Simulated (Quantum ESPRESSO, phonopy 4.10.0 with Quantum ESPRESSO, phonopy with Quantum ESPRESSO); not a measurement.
# MgO (Periclase): linear response and finite displacements, part 4 of 4

Do displaced supercells give the phonons of MgO (Periclase) that linear response gives?

Quantum ESPRESSO 7.5; DFT LDA, scalar-relativistic, plane waves, PseudoDojo norm-conserving pseudopotentials.

So far. Step 9 (Zone-centre analysis): The rule moves no optical mode by more than 0.1 cm⁻¹. Step 12 (The LO-TO splitting (1 0 0)): The field moves one mode, from 409 to 718 cm⁻¹; the others stay. The relaxed cell has a = 4.160 Å (conventional setting).

The database entry behind the starting cell differs from later determinations by our own check (about 0.1 % long), so it need not match the best structure at ambient conditions.

## 16. From forces to phonons

Forces over shifts give the constants, and symmetry fills in the rest; only wavevectors that fit the supercell are exact.

This step: DFT LDA, scalar-relativistic, plane waves, PseudoDojo norm-conserving pseudopotentials (phonopy 4.10.0 with Quantum ESPRESSO 7.5).

Contents of phonons.py:

```python
import numpy as np
from ase.io import read
from phonopy import Phonopy
from phonopy.structure.atoms import PhonopyAtoms

cell = PhonopyAtoms(symbols=['Mg', 'O'],
                    cell=[[-2.08016257, 0.0, 2.08016257], [0.0, 2.08016257, 2.08016257], [-2.08016257, 2.08016257, 0.0]],
                    scaled_positions=[[0.0, 0.0, 0.0], [0.5, 0.5, 0.5]])
ph = Phonopy(cell, supercell_matrix=np.diag([2, 2, 2]), primitive_matrix=np.eye(3))
ph.generate_displacements(distance=0.01)
n = len(ph.supercells_with_displacements)
print('displaced supercells:', n, 'of', len(ph.supercell), 'atoms')
forces = np.array([read(f'disp-{i + 1:03d}.out', format='espresso-out').get_forces() for i in range(n)])
ph.forces = forces - forces.mean(axis=1, keepdims=True)
ph.produce_force_constants()
ph.symmetrize_force_constants()
ph.run_mesh([2, 2, 2], is_gamma_center=True)
for q, w, f in zip(ph.mesh.qpoints, ph.mesh.weights, ph.mesh.frequencies):
    print('q', np.round(q, 4), 'weight', w, 'THz', np.round(f, 3))
ph.run_mesh([15, 15, 15], is_gamma_center=True)
ph.run_thermal_properties(temperatures=[100, 300, 600, 900], cutoff_frequency=0.05)
for t, F, S, C in zip(*ph.thermal_properties.thermal_properties):
    print(f'T {t:.0f} K  F {F:.3f} kJ/mol  S {S:.3f} J/K/mol  Cv {C:.3f} J/K/mol')
```

Run with:

```console
> python phonons.py
```

Log:

```text
displaced supercells: 2 of 16 atoms
q [0. 0. 0.] weight 1 THz [-0.     0.     0.    12.267 12.267 12.267]
q [-0.5  0.   0. ] weight 4 THz [ 8.537  8.537 11.114 11.114 16.541 17.276]
q [-0.5 -0.5  0. ] weight 3 THz [ 8.772  8.772 12.997 13.727 13.727 16.608]
T 100 K  F 14.190 kJ/mol  S 2.480 J/K/mol  Cv 7.633 J/K/mol
T 300 K  F 11.362 kJ/mol  S 26.941 J/K/mol  Cv 36.925 J/K/mol
T 600 K  F -1.469 kJ/mol  S 56.263 J/K/mol  Cv 46.091 J/K/mol
T 900 K  F -21.395 kJ/mol  S 75.418 J/K/mol  Cv 48.142 J/K/mol
```

No LO-TO term; unit eigenvectors of the mass-weighted matrix. Modes at Γ, with each element's share of the kinetic energy:

```
mode  frequency (cm⁻¹)  symmetry  Mg %  O %
   1               0.0       T1u    60   40
   2               0.0       T1u    60   40
   3               0.0       T1u    60   40
   4             409.2       T1u    40   60
   5             409.2       T1u    40   60
   6             409.2       T1u    40   60
```

Frequencies (cm⁻¹) at each irreducible wavevector; negative means imaginary. Frequencies by wavevector:

```
q (fractions)  star  mode 1  mode 2  mode 3  mode 4  mode 5  mode 6
        0 0 0     1       0       0       0   409.2   409.2   409.2
     -0.5 0 0     4   284.8   284.8   370.7   370.7   551.7   576.3
  -0.5 -0.5 0     3   292.6   292.6   433.5   457.9   457.9     554
```

Phonopy, LO-TO term from ph.x's tensors. Phonon branches along the path, in cm⁻¹:

```
    point  branch 1  branch 2  branch 3  branch 4  branch 5  branch 6
        Γ         0         0         0       409       409       718
  halfway       221       221       346       432       432       626
        X       293       293       434       458       458       554
  halfway       290       326       428       451       466       543
        U       285       398       411       432       484       517
jump to K       285       398       411       432       484       517
  halfway       231       253       364       373       440       646
        Γ         0         0         0       409       409       718
  halfway       195       195       330       394       394       683
        L       285       285       371       371       552       576
  halfway       291       331       407       439       492       540
        W       352       382       382       439       496       496
  halfway       320       323       422       451       468       534
        X       293       293       434       458       458       554
```

The phonon branches as a text plot (rows in cm⁻¹):

```
    703 |****                      *********
    673 |    *                   **         **
    643 |     *                 *             **
    613 |      **              *                *
    583 |        *            *                  ***
    553 |         ******     *                   ******       ***
    523 |               **  *                       ** **   **
    493 |                ****                   *     * *****
    463 |         *******    ***               *       *     ****
    433 |    ****************** ***           *      ******** ***
    404 |****    *       ****  *   ***********      ***  * ***
    374 |       *        *  *******          ********   ****
    344 |      *        *    *              *         ** *****
    314 |     *       **      *  *                  ** **    ***
    284 |         ************ *           *    *******         *
    254 |    *  **            *** *           **
    224 |      *                **        *  *
    194 |   * *                  * *        *
    164 |    *                    *      * *
    135 |  **                      **     *
    105 |                               **
     75 | **                        *** *
     45 | *                          **
     15 |*                             *
         Γ           X  U|K            Γ         L        W     X
```

Phonopy on the run's constants, 21x21x21 mesh, Gaussian sigma 5.4 cm-1. Table of phonon density of states by wavenumber; read off at these points; values in 1/cm⁻¹/cell:

```
wavenumber (cm⁻¹)       Mg        O
              0.0   1.0e-5   1.0e-5
             25.0   3.4e-6        0
             50.0   7.7e-5   4.8e-5
             75.0   3.2e-4   2.0e-4
            100.0   4.3e-4   2.7e-4
            125.0   5.5e-4   3.3e-4
            150.0   8.4e-4   4.9e-4
            175.0  0.00149   8.2e-4
            200.0  0.00243  0.00122
            225.0  0.00369  0.00160
            250.0  0.00610  0.00191
            275.0   0.0185  0.00286
            285.5   0.0251  0.00344
            300.0   0.0147  0.00237
            325.0  0.00922  0.00158
            350.0  0.00702  0.00138
            375.0  0.00628   0.0128
            400.0  0.00734   0.0171
            414.2   0.0119   0.0187
            418.9   0.0133   0.0183
            425.0   0.0128   0.0165
            450.0   0.0117   0.0170
            475.0  0.00615   0.0103
            500.0  0.00190  0.00285
            525.0  0.00117  0.00750
            550.0  0.00105  0.00816
            575.0  0.00148  0.00501
            600.0  0.00161  0.00339
            625.0  0.00154  0.00274
            650.0  0.00120  0.00195
            675.0   9.8e-4  0.00153
            700.0   6.2e-4   9.4e-4
            725.0   1.5e-5   3.3e-5
```

The path and the densities of states were interpolated afterwards from the same force constants, with ph.x's ε∞ and Born charges for the LO-TO term.

## 17. The two compared: QE ph.x and QE displaced cells

Worked out from the results:

* root-mean-square difference: 0.03 cm⁻¹
* largest difference: 0.04 cm⁻¹
* root-mean-square difference on the path: 0.1 cm⁻¹
* largest difference on the path: 0.1 cm⁻¹

The two runs side by side. Further quantities:

```
                 quantity  QE ph.x  QE displaced cells
CPU time (s, shared host)      810                 910
```

The interpolated bands of the two lie on top of each other.

At the solved wavevectors the largest difference (acoustic modes at Γ apart) is 0.007 % of the highest mode.

## 18. Results

```json
{
  "space group after relaxation": "Fm-3m",
  "volume per atom": "9.00 Å³",
  "gap on the k-mesh": "5.06 eV",
  "highest optical zone-centre mode (no LO-TO term)": "409.1 cm⁻¹",
  "highest mode moved by the LO-TO term": "717.5 cm⁻¹",
  "mean high-frequency dielectric constant": "3.17",
  "largest Born charge in size (third of the trace)": "1.97 e",
  "mean static dielectric constant": "9.75",
  "q mesh": "2×2×2",
  "lowest mode on the q mesh (acoustic ones at the zone centre apart)": "284.8 cm⁻¹",
  "imaginary modes on the q mesh": "none"
}
```

In words: QE ph.x and QE displaced cells agree to 0.04 cm⁻¹ (0.007 % of the highest mode compared) on all solved modes but the acoustic ones at Γ, without the LO-TO term. MgO (Periclase) is dynamically stable on the 2×2×2 mesh; its spectrum reaches 718 cm⁻¹. At the LDA level the optical modes of MgO (Periclase) at the zone centre (no LO-TO term) lie at 409 cm⁻¹. Along the directions run, the highest mode that the macroscopic field moves lies at 717 cm⁻¹. Lattice motion raises the mean dielectric constant from 3.171 to 9.75. The Born charge of O is -1.972 e against a formal charge of -2, close to the ionic value. The Lyddane-Sachs-Teller relation holds: (ωLO/ωTO)² is 3.07 and ε₀/ε∞ is 3.07. These are harmonic frequencies at zero temperature: anharmonic shifts and linewidths and thermal expansion are left out. The q mesh stands for a supercell only 5.9 Å across, so branches between the solved wavevectors are rough.

Comparison with the measured values:

| quantity | measured | LDA PseudoDojo norm-conserving, Quantum ESPRESSO |
| --- | --- | --- |
| lattice constant a (Å) | 4.21322 | 4.160 (-1.3 %) |
| ε∞ (mean of the tensor) | 2.95 | 3.17 (+7.5 %) |
| infrared mode, TO phonon at Gamma (T1u) (cm⁻¹) | 396.5 | 409 (+3.2 %) |

Measured values from pmc:11084758 (2024) and arxiv:0704.2267 (2007).

How well it matches: The lattice constant a is off by -1.3 %: fair agreement. The ε∞ is off by +7.5 %: fair agreement. The infrared mode is off by +3.2 %: fair agreement. The grades are ours: good and fair within 0.7 and 1.5 % for the lattice constant a, 7 and 18 % for the ε∞ and 3 and 7 % for the infrared mode. Zero-point motion and thermal expansion (measured at up to 295 K) are not in the computed lattice constants and infrared mode.

Measured cost of this study's runs, whether or not they are used above (LDA, MgO), on shared hosts:

| program | run | atoms | k-mesh | cutoff | q-mesh | supercell | hardware | runs | wall time |
| --- | --- | --- | --- | --- | --- | --- | --- | --- | --- |
| Quantum ESPRESSO's pw.x | SCF | 2 | 8×8×8 | 84 Ry | – | – | 4 MPI ranks of Intel Xeon at 2.60GHz (Ice Lake) | 1 | 2.7 s |
| Quantum ESPRESSO's pw.x | cell relaxation | 2 | 10×10×10 | 101 Ry | – | – | 4 MPI ranks of Intel Xeon at 2.60GHz (Ice Lake) | 1 | 20 s |
| Quantum ESPRESSO's pw.x | SCF | 2 | 10×10×10 | 84 Ry | – | – | 4 MPI ranks of Intel Xeon at 2.60GHz (Ice Lake) | 1 | 4.1 s |
| Quantum ESPRESSO's ph.x | phonons by linear response | 2 | 10×10×10 | 84 Ry | 2×2×2 | – | 4 MPI ranks of Intel Xeon at 2.60GHz (Ice Lake) | 1 | 3.3 min |
| Quantum ESPRESSO's q2r.x | real-space force constants | 2 | 10×10×10 | 84 Ry | 2×2×2 | – | 1 thread of Intel Xeon at 2.60GHz (Ice Lake) | 1 | 0.63 s |
| Quantum ESPRESSO's matdyn.x | phonon dispersion | 2 | 10×10×10 | 84 Ry | 2×2×2 | – | 1 thread of Intel Xeon at 2.60GHz (Ice Lake) | 2 | 0.6 to 0.61 s each |
| Quantum ESPRESSO's matdyn.x | phonon density of states | 2 | 10×10×10 | 84 Ry | 2×2×2 | – | 1 thread of Intel Xeon at 2.60GHz (Ice Lake) | 1 | 13 s |
| Quantum ESPRESSO's dynmat.x | zone-centre modes, IR and Raman | 2 | 10×10×10 | 84 Ry | – | – | 1 thread of Intel Xeon at 2.60GHz (Ice Lake) | 3 | 0.58 to 0.6 s each |
| Quantum ESPRESSO's pw.x | SCF | 16 in the unit cell | 5×5×5 | 84 Ry | – | 2×2×2 | 1 thread of Intel Xeon at 2.60GHz (Ice Lake) | 2 | 7.3 to 7.8 min each |

Each time is that of one step. Some steps read the files of earlier runs, which need not all be listed here.

[Host names and launcher messages were left out of these logs when they were recorded.]

[Logs are printed without paths, hosts, clocks, repeated set-up lines and the standing remarks that a program may print on its own settings, such as how far it seeks lower states.]

[Hosts, paths, dates, database ids (printed as entryN), source tags and the programs' standing remarks are cut or masked in the printed files.]
